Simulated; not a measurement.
## Cost against accuracy in the optics of CdHSCl (model structure)

Aim: to see which settings the spectrum of CdHSCl (model structure) depends on, and what each costs. The cell was made here by substitution or stacking, whether or not such a phase is known.

Program: an electronic-structure code. Level of theory: DFT, PBE, plane-wave PAW, default files, scalar-relativistic, independent-particle optical response without local fields. Results are calculated unless marked as measured.

## (1) The starting structure

The cell holds 4 atoms: 1 Cd, 1 Cl, 1 S and 1 H. Cell: a = 4.040 Å, b = 4.040 Å, c = 31.394 Å, α = 90.0°, β = 90.0°, γ = 60.0°. All O replaced by S in a single layer of CdHClO. Vacuum lies along c. The height across the vacuum is the one that the program set for its solve, not the one typed.

As a file:

```cif
data_structure
_symmetry_space_group_name_H-M 'P 1'
_symmetry_Int_Tables_number 1
_cell_length_a 4.0398
_cell_length_b 4.0398
_cell_length_c 31.3942
_cell_angle_alpha 90.000
_cell_angle_beta 90.000
_cell_angle_gamma 60.000
_cell_volume 443.72
loop_
_atom_site_label
_atom_site_type_symbol
_atom_site_fract_x
_atom_site_fract_y
_atom_site_fract_z
_atom_site_occupancy
Cd1 Cd 0.00000 0.00000 0.30834 1
Cl2 Cl 0.33333 0.33333 0.24921 1
S3 S 0.66667 0.66667 0.33754 1
H4 H 0.66667 0.66667 0.37016 1
```

## (2) Relaxation

Spectra hang on bond lengths, so the cell is first brought to its minimum.

This step: DFT, PBE, plane-wave PAW, default files, scalar-relativistic, relaxation.

File input.yaml:

```yaml
crystal:
  lattice:
    - [4.03982764, 0.0, 0.0]
    - [2.01991382, 3.49859336, 0.0]
    - [0.0, 0.0, 19.44460935]
  atoms:
    - { symbol: Cd, position: [0.0, 0.0, 0.49783089] }
    - { symbol: Cl, position: [0.33333333, 0.33333333, 0.402361] }
    - { symbol: S, position: [0.66666667, 0.66666667, 0.54497716] }
    - { symbol: H, position: [0.66666667, 0.66666667, 0.597639] }
  periodic: [true, true, false]
kpoints:
  mp_grid: { grid: [8, 8, 1] }
scf:
  occupations: { method: fermi_dirac, width: 0.05 }
hamiltonian:
  xc: pbe
  pseudopotentials: { kind: paw }
output:
  forces: true
  stress: true
relax:
  f_tol: 0.02
  max_steps: 50
  cell: {}
```

On the command line:

```console
dft run input.yaml --threads 4 --pin off --max-ram 8192MiB --backend cpu --events-out ev --progress --plain --runs-dir out
```

Numbers of over 12 decimals in the logs are rounded to 6 here.

Output:

```text
[...]
cell:  # Å, volume = 454.9397 Å³
    - [4.090598, 0.0, 0]
    - [2.045299, 3.542562, 0]
    - [0, 0, 31.394209]
  atoms:
    - { symbol: Cd, position: [3.047554420012341e-17, 2.949029909160572e-17, 0.296985] }
    - { symbol: Cl, position: [0.333333, 0.333333, 0.252157] }
    - { symbol: S, position: [0.666667, 0.666667, 0.336512] }
    - { symbol: H, position: [0.666667, 0.666667, 0.379599] }
[key lines of the parts left out:]
SCF converged after 7 iterations
Free energy (F): -10254.131198 eV
Fermi energy:    -4.762304 eV
P = ½ c Tr σ = 0.0135 N/m
```

Wall time 59 s (4 threads of AMD EPYC 7R43, shared host); peak memory 0.73 GiB.

With the open boundary the program solves in a cell lengthened to 31.4 Å along the normal; volumes below are of that cell.

The steps of the relaxation:

```csv
step,energy less that of the first step (eV),largest force component (eV/Å),volume (Å³)
1,0.0000,20.4903,443.72
2,-2.4208,6.6084,447.27
3,-2.8645,2.9824,447.50
4,-2.9706,0.9866,450.84
5,-2.9884,0.2036,452.56
6,-2.9906,0.0546,454.97
7,-2.9907,0.0074,454.94
8*,-2.9914,0.0079,454.94
```

Relaxation steps marked * repeat the geometry before them on a plane-wave basis chosen anew for their cell, so energy and pressure can jump there.

Forces are held to the 6 operations that the run works with; a distortion that breaks them can't arise in this run.

```csv
cell as run,before,after,change
a (Å),4.040,4.091,+1.3 %
b (Å),4.040,4.091,+1.3 %
```

The atoms that moved most (Å, along periodic axes as changes of fractional coordinates times the final cell, across vacuum about the mean position):

```csv
atom,dx,dy,dz,length
Cd1,0.000,0.000,-0.357,0.357
H4,0.000,0.000,0.296,0.296
Cl2,0.000,0.000,0.093,0.093
S3,0.000,0.000,-0.032,0.032
```

The relaxation ends with a largest force component of 0.0079 eV/Å.

## (3) Spectrum

The spectrum is a sum over vertical transitions between filled and empty bands at the fixed density, so many empty bands are needed.

This step: DFT, PBE, plane-wave PAW, default files, scalar-relativistic, independent-particle optical response without local fields.

File input.yaml:

```yaml
crystal:
  lattice:
    - [4.0905981301, 0.0, 0.0]
    - [2.045299065, 3.5425618973, 0.0]
    - [0.0, 0.0, 31.3942088493]
  atoms:
    - { symbol: Cd, position: [0.0, 0.0, 0.296984969] }
    - { symbol: Cl, position: [0.3333333333, 0.3333333333, 0.2521567381] }
    - { symbol: S, position: [0.6666666667, 0.6666666667, 0.3365118415] }
    - { symbol: H, position: [0.6666666667, 0.6666666667, 0.3795990557] }
  periodic: [true, true, false]
kpoints:
  mp_grid: { grid: [8, 8, 1] }
scf:
  occupations: { method: fixed }
hamiltonian:
  xc: pbe
  pseudopotentials: { kind: paw }
output:
  optics:
    e_range: [0, 15]
    de: 0.05
    sigma: 0.05
    nscf_kmesh: { grid: [13, 13, 1] }
    bands: { spectra_wanted_up_to: 15 }
```

Output:

```text
[...]
Crystal: 4 atoms, lattice volume = 454.940 Å³
Basis set: ecut = 420 eV, 8841 PW (Γ)
Bands: 21, of which v1, the nominal top of the filled ones, is band 17 counted from 1 (16 counted from 0)
[...]
k-points: 10 of 64 (time reversal used)
[...]
SCF 1 converged in 11 iterations: F = -10254.131247 eV  dr2 = 4.10e-12
[...]
SCF converged after 11 iterations
Free energy (F): -10254.131247 eV
[...]
Fermi energy:    -6.216003 eV
[...]
(head of the table of spectra)
# eps_inf(xx yy zz) = 1.649585 1.649585 1.555847
# eps_inf_bands = all
# eps_inf_summed_bands(xx yy zz) = 1.628315 1.628315 1.535355
# eps_inf_completed(xx yy zz) = 1.649585 1.649585 1.555847
# k_sum = mesh_cells
# eps2_relative_error = 0.0012
# eps_inf_relative_error = 0.0049
# f_sum_n_eff(xx yy zz) = 15.849400 15.849400 16.151150 of n_electrons = 34.000000
# f_sum_n_eff_momentum_only(xx yy zz) = 17.666275 17.666275 17.972280
# n_bands = 85
# n_bands_set_by = photon_energy
# valid_up_to_ev = 20.413341
# evaluated_top_ev = 123.500000
# all_electron_strengths = true
# band_completion = completed
# lanczos_steps = 6
# wanted_up_to_ev = 15.000000
# change_inside_cells = 0.0002 (estimated)
```

Run time: 2.7 min. Hardware: 4 threads; peak memory 1.6 GiB; 9.1 min of CPU time.

This step gave:

```
static polarisability along x                         : 1.623 Å
onset (0.5 % absorbance, or the direct gap if higher) : 2.812 eV
strongest absorbance peak                             : 5.712 eV
peak absorbance                                       : 16.85 %
least direct gap on the mesh                          : 2.802 eV
bands summed                                          : 85
spectra valid up to                                   : 20.41 eV
program's estimate of the k-sum error in Im epsilon   : 0.12 %
electrons in the f-sum                                : 15.85
```

The absorbance of the free sheet, E ∥ x or y has structure finer than the step of the table below, so its rows give means over 0.5 eV, whole bins alone (the curve runs from 0 to 15 eV). Peaks (eV: height): 5.70: 16.7, 6.50: 12.6, 7.10: 9.47, 7.60: 9.63, 8.90: 11.1, 10.10: 9.78, 10.90: 9.93.

The absorbance of the free sheet, E ∥ x or y by photon energy; means over each step:

```csv
photon energy (eV),"absorbance of the free sheet, E ∥ x or y (%)"
2.0,0
2.5,0.00318
3.0,0.698
3.5,0.684
4.0,2.90
4.5,3.73
5.0,5.96
5.5,9.17
6.0,9.92
6.5,9.86
7.0,7.81
7.5,7.83
8.0,7.62
8.5,8.18
9.0,7.96
9.5,8.07
10.0,7.24
10.5,7.79
11.0,7.74
11.5,6.96
12.0,6.60
12.5,5.94
13.0,6.53
13.5,6.23
14.0,4.94
14.5,4.65
```

## (4) Scissors of 1 eV

The gap is opened by hand; the transitions move up and the static response falls.

input.yaml, as its differences from that of step 3:

```diff
@@ -23,2 +23,3 @@
     sigma: 0.05
+    scissors: 1.0
     nscf_kmesh: { grid: [13, 13, 1] }
```

Output:

```text
[...]
Crystal: 4 atoms, lattice volume = 454.940 Å³
Basis set: ecut = 420 eV, 8841 PW (Γ)
Bands: 21, of which v1, the nominal top of the filled ones, is band 17 counted from 1 (16 counted from 0)
[...]
k-points: 10 of 64 (time reversal used)
[...]
SCF 1 converged in 11 iterations: F = -10254.131247 eV  dr2 = 4.10e-12
[...]
SCF converged after 11 iterations
Free energy (F): -10254.131247 eV
[...]
Fermi energy:    -6.216003 eV
[...]
(head of the table of spectra)
# eps_inf(xx yy zz) = 1.566450 1.566450 1.494785
# eps_inf_bands = all
# eps_inf_summed_bands(xx yy zz) = 1.544048 1.544048 1.473064
# eps_inf_completed(xx yy zz) = 1.566450 1.566450 1.494785
# k_sum = mesh_cells
# eps2_relative_error = 0.0012
# eps_inf_relative_error = 0.0044
# f_sum_n_eff(xx yy zz) = 15.457106 15.457106 15.731028 of n_electrons = 34.000000
# f_sum_n_eff_momentum_only(xx yy zz) = 17.247659 17.247659 17.575268
# n_bands = 76
# n_bands_set_by = photon_energy
# valid_up_to_ev = 20.563232
# evaluated_top_ev = 122.800000
# all_electron_strengths = true
# band_completion = completed
# lanczos_steps = 7
# wanted_up_to_ev = 15.000000
# change_inside_cells = 0.0001 (estimated)
```

Elapsed: 2.8 min, on 4 threads; peak memory 1.5 GiB.

Read-outs, printed or worked out from the files:

```
static polarisability along x                         : 1.415 Å
onset (0.5 % absorbance, or the direct gap if higher) : 3.802 eV
strongest absorbance peak                             : 6.712 eV
peak absorbance                                       : 19.17 %
least direct gap on the mesh                          : 3.802 eV
bands summed                                          : 76
spectra valid up to                                   : 20.56 eV
electrons in the f-sum                                : 15.46
```

The absorbance of the free sheet has structure finer than the step of the table below, so its rows give means over 0.5 eV, whole bins alone (the curve runs from 0 to 15 eV). Peaks (eV: height): base run 5.70: 16.7, 6.50: 12.6, 7.10: 9.47, 7.60: 9.63, 8.90: 11.1, 10.10: 9.78, 10.90: 9.93; scissors of 1 eV 6.70: 19.0, 7.50: 14.3, 8.10: 10.6, 8.60: 10.8, 9.90: 12.2, 11.10: 10.6, 11.90: 10.7.

The runs together. Absorbance of the free sheet against photon energy; means over each step:

```csv
photon energy (eV),base run (%),scissors of 1 eV (%)
2.0,0,0
2.5,0.00318,0
3.0,0.698,0
3.5,0.684,0.00433
4.0,2.90,0.927
4.5,3.73,0.878
5.0,5.96,3.58
5.5,9.17,4.51
6.0,9.92,7.06
6.5,9.86,10.6
7.0,7.81,11.4
7.5,7.83,11.2
8.0,7.62,8.82
8.5,8.18,8.77
9.0,7.96,8.49
9.5,8.07,9.05
10.0,7.24,8.76
10.5,7.79,8.84
11.0,7.74,7.90
11.5,6.96,8.46
12.0,6.60,8.38
12.5,5.94,7.52
13.0,6.53,7.11
13.5,6.23,6.38
14.0,4.94,7.00
14.5,4.65,6.66
```

The static polarisability goes from 1.62 to 1.42 Å, the least direct gap goes from 2.80 to 3.80 eV, the onset goes from 2.81 to 3.80 eV and the strongest peak goes from 5.71 to 6.71 eV, at about the same cost.

## (5) A changed input

In this try the input is made faulty on purpose, to show what that does.

input.yaml, as its differences from that of step 4:

```diff
@@ -15,2 +15,3 @@
   occupations: { method: fixed }
+  max_iter: 60
 hamiltonian:
@@ -23,4 +24,4 @@
     sigma: 0.05
-    scissors: 1.0
     nscf_kmesh: { grid: [13, 13, 1] }
     bands: { spectra_wanted_up_to: 15 }
+    scheme: lorentzian
```

Output:

```text
Error: YAML parse error: error: line 27 column 5: unknown variant `lorentzian`, expected one of fermi_dirac, gaussian, methfessel_paxton
  --> <input>:27:5
   |
25 |     nscf_kmesh: { grid: [13, 13, 1] }
26 |     bands: { spectra_wanted_up_to: 15 }
27 |     scheme: lorentzian
   |     ^ unknown variant `lorentzian`, expected one of fermi_dirac, gaussian, methfessel_paxton
```

It took 0.07 s on 4 threads; peak memory 0.1 GiB.

The run ended with an error.

The program's message: “Error: YAML parse error: error: line 27 column 5: unknown variant `lorentzian`, expected one of fermi_dirac, gaussian, methfessel_paxton”

The change that led to it: output.optics.scheme = "lorentzian".

The base run's input doesn't have this fault.

## (6) Settings drawn wide

A setting or two is moved away from the usual value to see whether the spectrum cares.

This step: DFT, r2SCAN, plane-wave PAW, default files, scalar-relativistic, independent-particle optical response without local fields.

input.yaml, as its differences from that of step 5:

```diff
@@ -14,6 +14,5 @@
 scf:
-  occupations: { method: fixed }
-  max_iter: 60
+  occupations: { method: fermi_dirac, width: 0.3 }
 hamiltonian:
-  xc: pbe
+  xc: r2scan
   pseudopotentials: { kind: paw }
@@ -26,2 +25 @@
     bands: { spectra_wanted_up_to: 15 }
-    scheme: lorentzian
```

Output:

```text
band count auto-derived: 28 (N_el = 34.0; filled up to band 17; 21 by the electrons, moments and atoms)
Engine: dft, x86_64-unknown-linux-gnu
Pseudopotentials: kind: paw
Pseudopotential: Cd, paw, valence charge 20, recommended cutoff 500 eV (meta_gga), Cd.paw
Pseudopotential: Cl, paw, valence charge 7, recommended cutoff 500 eV (meta_gga), Cl.paw
Pseudopotential: S, paw, valence charge 6, recommended cutoff 500 eV (meta_gga), S.paw
Pseudopotential: H, paw, valence charge 1, recommended cutoff 500 eV (meta_gga), H.paw
Functional definition: r2SCAN
  parameter k0 = 0.174
  parameter k1 = 0.065
  parameter a1 = 4.9479
  exchange = r2scan_x(k0 = k0, k1 = k1, a1 = a1)
  correlation = r2scan_c
Crystal: 4 atoms, lattice volume = 454.940 Å³
Basis set: ecut = 500 eV, 11629 PW (Γ), exchange–correlation on 120×120×960 points (64 copies of the dense FFT grid, shifted against one another)
Bands: 28, of which v1, the nominal top of the filled ones, is band 17 counted from 1 (16 counted from 0)
Symmetry: 6 space group operations
Space group: P3m1 (ITA 156), of the structure as read, at distance tolerance 7.7e-5 Å
k-points: 10 of 64 (time reversal used)
Non-local potential: Cd, projectors of the file, l = 0: 3, l = 1: 2, l = 2: 2, l = 3: 1
Non-local potential: Cl, projectors of the file, l = 0: 2, l = 1: 2, l = 2: 2
Non-local potential: S, projectors of the file, l = 0: 2, l = 1: 2, l = 2: 2
Non-local potential: H, projectors of the file, l = 0: 2, l = 1: 1
PAW form: soft (Blöchl's): semilocal exchange-correlation on the pseudo side does not see the compensation charge
PAW frozen core: Cd, regenerated for the run's functional (the file was generated under x = pbe(κ = 0.804, μ = 0.219515), c = pbe(β = 0.066725))
PAW frozen core: Cl, regenerated for the run's functional (the file was generated under x = pbe(κ = 0.804, μ = 0.219515), c = pbe(β = 0.066725))
PAW frozen core: S, regenerated for the run's functional (the file was generated under x = pbe(κ = 0.804, μ = 0.219515), c = pbe(β = 0.066725))
PAW one-centre angular grid: Cd, 590 points (default); XC on 160 Gauss nodes
PAW one-centre angular grid: Cl, 302 points (default); XC on 160 Gauss nodes
PAW one-centre angular grid: S, 302 points (default); XC on 160 Gauss nodes
PAW one-centre angular grid: H, 302 points (default); XC on 160 Gauss nodes
Initial density: superposition of atomic densities (neutral atoms: chi_scale 0, normalization atom), corrected by the library's trained network
Initial wavefunctions: pseudopotential atomic-orbital guess
Functional: x = r2scan, c = r2scan; τ floored in thin density (d = 2e-4 eV/Å³)
SCF iter   1: F=—  HF=-10276.268434 eV  |F-HF|=—  |Δ(HF+E_count)|=         —  Δρ=2.47e-3  dr2=2.47e-2  dr2_τ=3.48e-2  ethr=1.77e-3  ⟨swp⟩=12.9  Hψ=2053  notcnv=0
[...]
SCF iter   7: F=—  HF=-10276.269154 eV  |F-HF|=—  |Δ(HF+E_count)|=   1.21e-4  Δρ=5.36e-6  dr2=9.20e-8  dr2_τ=8.42e-9  ethr=1.96e-9  ⟨swp⟩=3.0  Hψ=505  notcnv=0
SCF iter   8: F=—  HF=-10276.269154 eV  |F-HF|=—  |Δ(HF+E_count)|=   7.82e-8  Δρ=1.38e-6  dr2=6.63e-9  dr2_τ=7.27e-10  ethr=2.71e-10  ⟨swp⟩=3.1  Hψ=519  notcnv=0
SCF iter   9: F=—  HF=-10276.269154 eV  |F-HF|=—  |Δ(HF+E_count)|=   3.06e-9  Δρ=2.76e-7  dr2=2.73e-10  dr2_τ=4.38e-11  ethr=1.95e-11  ⟨swp⟩=3.1  Hψ=499  notcnv=0
SCF iter  10: F=—  HF=-10276.269154 eV  |F-HF|=—  |Δ(HF+E_count)|=  7.28e-11  Δρ=7.24e-8  dr2=1.31e-11  dr2_τ=1.33e-12  ethr=1.00e-12  ⟨swp⟩=3.3  Hψ=563  notcnv=0
SCF iter  11: F=-10276.269154 eV  HF=-10276.269154 eV  |F-HF|=3.64e-12  |Δ(HF+E_count)|=  1.46e-10  Δρ=1.69e-8  dr2=1.31e-12  dr2_τ=1.21e-13  ethr=1.00e-12  ⟨swp⟩=11.4  Hψ=1301  notcnv=0
SCF 1 converged in 11 iterations: F = -10276.269154 eV  dr2 = 1.31e-12
[...]
NSCF: frozen V_eff on 21 k-points
WARN: the run was ended behind the SCF: a stop after 3 completed Lanczos steps of the optical spectra's completion. The result of record stands; what else was asked for is given out only as far as it was finished by then, or is formed of that. The run will not end as completed
SCF converged after 11 iterations
Free energy (F): -10276.269154 eV
Harris-Foulkes:  -10276.269154 eV  (|F-HF|=3.64e-12)
Internal energy: -10276.262898 eV  (E = F + TS)
E sigma→0 (E₀):  -10276.266026 eV
Entropy (-TS):   -0.006256 eV (-1.564 meV/atom)
Fermi energy:    -4.450298 eV
--- Per-component energies (eV) ---
  E_band       = -959.037444
  E_kinetic    = 784.515602
  E_local      = -52180.780046  (includes V_loc(G=0)·N_el)
  E_nonlocal   = 94.512811
  E_hartree    = 25681.816150
  E_xc         = -371.505325
  E_vxc        = -485.591725  (∫ρ·V_xc dr)
  E_paw        = -5384.371861  (= ΣΔE_a)
  E_vpaw       = -565.034183  (= ΣTr[D̂ρ^β])
  E_aug_tail   = -0.000382  (compensation charges beyond the density's cutoff)
  E_vtau       = 29.708139  (kinetic-family band-sum trace: ∫τ·v_τ [+ j·A + Jᵃ·Aᵃ] dr)
  E_ewald      = 21100.361097
  E_core_change = -0.810944  (= ΣΔE_core)
  E_smearing   = -0.006256  (= −TS)
  E_closure    = 0.000000  (closes the sum)
  Σ components = -10276.269154   (vs F -10276.269154, Δ=0.00e0)
--- Band table (eV; the first three rows and the last of 10) ---
  k-point 0: bands = [... 13 lower, -7.5732, -7.5732, -6.5127, -6.5127, -3.0889, -1.5467, -1.3568, -0.7699, ... 7 higher]
  k-point 1: bands = [... 13 lower, -7.8230, -7.6884, -6.8709, -6.5397, -2.7068, -1.2407, -1.0877, -0.6310, ... 7 higher]
  k-point 2: bands = [... 13 lower, -8.0718, -7.9670, -7.3800, -6.5891, -2.0869, -1.1499, -0.3535, -0.0825, ... 7 higher]
  k-point 9: bands = [... 13 lower, -8.8117, -8.2952, -7.8712, -6.8928, -1.4413, -0.5693, 1.1512, 1.5644, ... 7 higher]
  the weakly bound empty levels are not read free of the cell's end (no_gap_told)
Error: SIGTERM received: cancelled by the caller after 3 completed Lanczos steps of the optical spectra's completion, in an analysis behind the self-consistent cycle: that cycle's result was reported, and what else the deck asks for behind it is given out only as far as it was finished by then, or is formed of that: a new run makes the rest, from the state that this one saved, where it saved one
```

The job ended after 7.5 min (4 threads; peak memory 3 GiB).

The run was cut off at the time limit after its SCF cycle had converged; no result of it is taken.

The program's message: “Error: SIGTERM received: cancelled by the caller after 3 completed Lanczos steps of the optical spectra's completion, in an analysis behind the self-consistent cycle: that cycle's result was reported, …”

[end of part 1 of 2]

[Logs are printed without paths, hosts, clocks, repeated set-up lines and the standing remarks that a program may print on its own settings, such as how far it seeks lower states.]

[Hosts, paths, dates, database ids (printed as entryN), source tags and the programs' standing remarks are cut or masked in the printed files.]
